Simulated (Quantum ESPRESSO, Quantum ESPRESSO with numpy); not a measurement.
# RbCl: Seebeck coefficient, 600 K against p-type doping, fitted and tested on a withheld row

The database entry behind the starting cell differs from later determinations by our own check (about 0.5 % short), so it need not match the best structure at ambient conditions.

System: RbCl, 1 Rb and 1 Cl in the cell, space group Fm-3m. Cell as run: a = 4.630, b = 4.630, c = 4.630 Å, angles 60.0, 60.0, 60.0°, 2 atoms. From the study “Band extrema and thermoelectric coefficients of RbCl”.

Method: DFT PBEsol, scalar-relativistic, plane waves, PseudoDojo norm-conserving pseudopotentials (Quantum ESPRESSO 7.5). Settings shared by all rows: cutoff 58 Ry. The valence top is 3-fold degenerate, so holes have several branches whose masses depend on direction. Spin–orbit coupling, left out here, would split a branch off, which lowers the hole density of states and the p-type Seebeck coefficient. Semilocal functionals usually give gaps that are too small, and light masses that are too light along with them. Spin–orbit coupling is left out, which can shift and split bands of the heavier elements.

Mean of the diagonal.

The table, with one value held back:

| p-type doping (cm⁻³) | Seebeck coefficient, 600 K (μV/K) |
| --- | --- |
| 1.000e17 | 1083.6 |
| 1.000e18 | 885.2 |
| 3.000e18 | 790.5 |
| 1.000e19 | ? |
| 3.000e19 | 592.2 |
| 1.000e20 | 488.6 |
| 3.000e20 | 394.6 |
| 1.000e21 | 292.7 |

What Seebeck coefficient, 600 K should the row at p-type doping = 1.000e19 cm⁻³ hold? Fit a suitable law to the other rows.

**Law.** For a non-degenerate semiconductor the Seebeck coefficient moves by (k/e) ln 10 = 198 μV/K for each decade of carriers, a straight line in log10 n. Only rows with |S| over 200 μV/K (a picked bound, near the onset of degeneracy) and past any maximum of |S| are used. In symbols, S = c0 + c1 log10 n, with Seebeck coefficient, 600 K in μV/K.

**Fit.** Least squares on 7 rows: the means are 19.2044 for log10 n and 646.771 for the value; the sums about the means are Sxx = 12.39 and Sxy = -2452.06. So c1 = Sxy/Sxx = -197.905 and c0 = 646.771 − c1 × 19.2044 = 4447.43.

| p-type doping (cm⁻³) | log10 n | computed | fit | computed − fit |
| --- | --- | --- | --- | --- |
| 1.000e17 | 17 | 1083.6 | 1083.05 | 0.55 |
| 1.000e18 | 18 | 885.2 | 885.14 | 0.06 |
| 3.000e18 | 18.477 | 790.5 | 790.74 | -0.24 |
| 3.000e19 | 19.477 | 592.2 | 592.83 | -0.63 |
| 1.000e20 | 20 | 488.6 | 489.33 | -0.73 |
| 3.000e20 | 20.477 | 394.6 | 394.93 | -0.33 |
| 1.000e21 | 21 | 292.7 | 291.43 | 1.27 |

The slope is -198 μV/K a decade, 100 % of the non-degenerate 198.

**Prediction.** At p-type doping = 1.000e19 cm⁻³, log10 n = 19, so the law predicts 687.24 μV/K. The computed value is 686.8 μV/K, 0.44 below the prediction (0.1 % of it). The row lies between fitted rows, so this is an interpolation. The miss is smaller than the rms residual of the fit, 0.66.

Wall times in the study that this comes from, which may hold more runs than are used here (Quantum ESPRESSO's pw.x, PBEsol, RbCl, 2 atoms, cutoff 58 Ry), all on 4 MPI ranks of Intel Xeon 6975P-C (Granite Rapids), shared host:

| run | k-mesh | dense mesh | runs | wall time |
| --- | --- | --- | --- | --- |
| SCF | 6×6×6 | – | 2 | 4.4 to 4.9 s each |
| states at fixed density | 18×18×18 | 18×18×18 | 1 | 35 s |
| bands at fixed density | – | – | 1 | 20 s |

Each time is that of one step. Some steps read the files of earlier runs, which need not all be listed here.

[Hosts, paths, dates, database ids (printed as entryN), source tags and the programs' standing remarks are cut or masked in the printed files.]
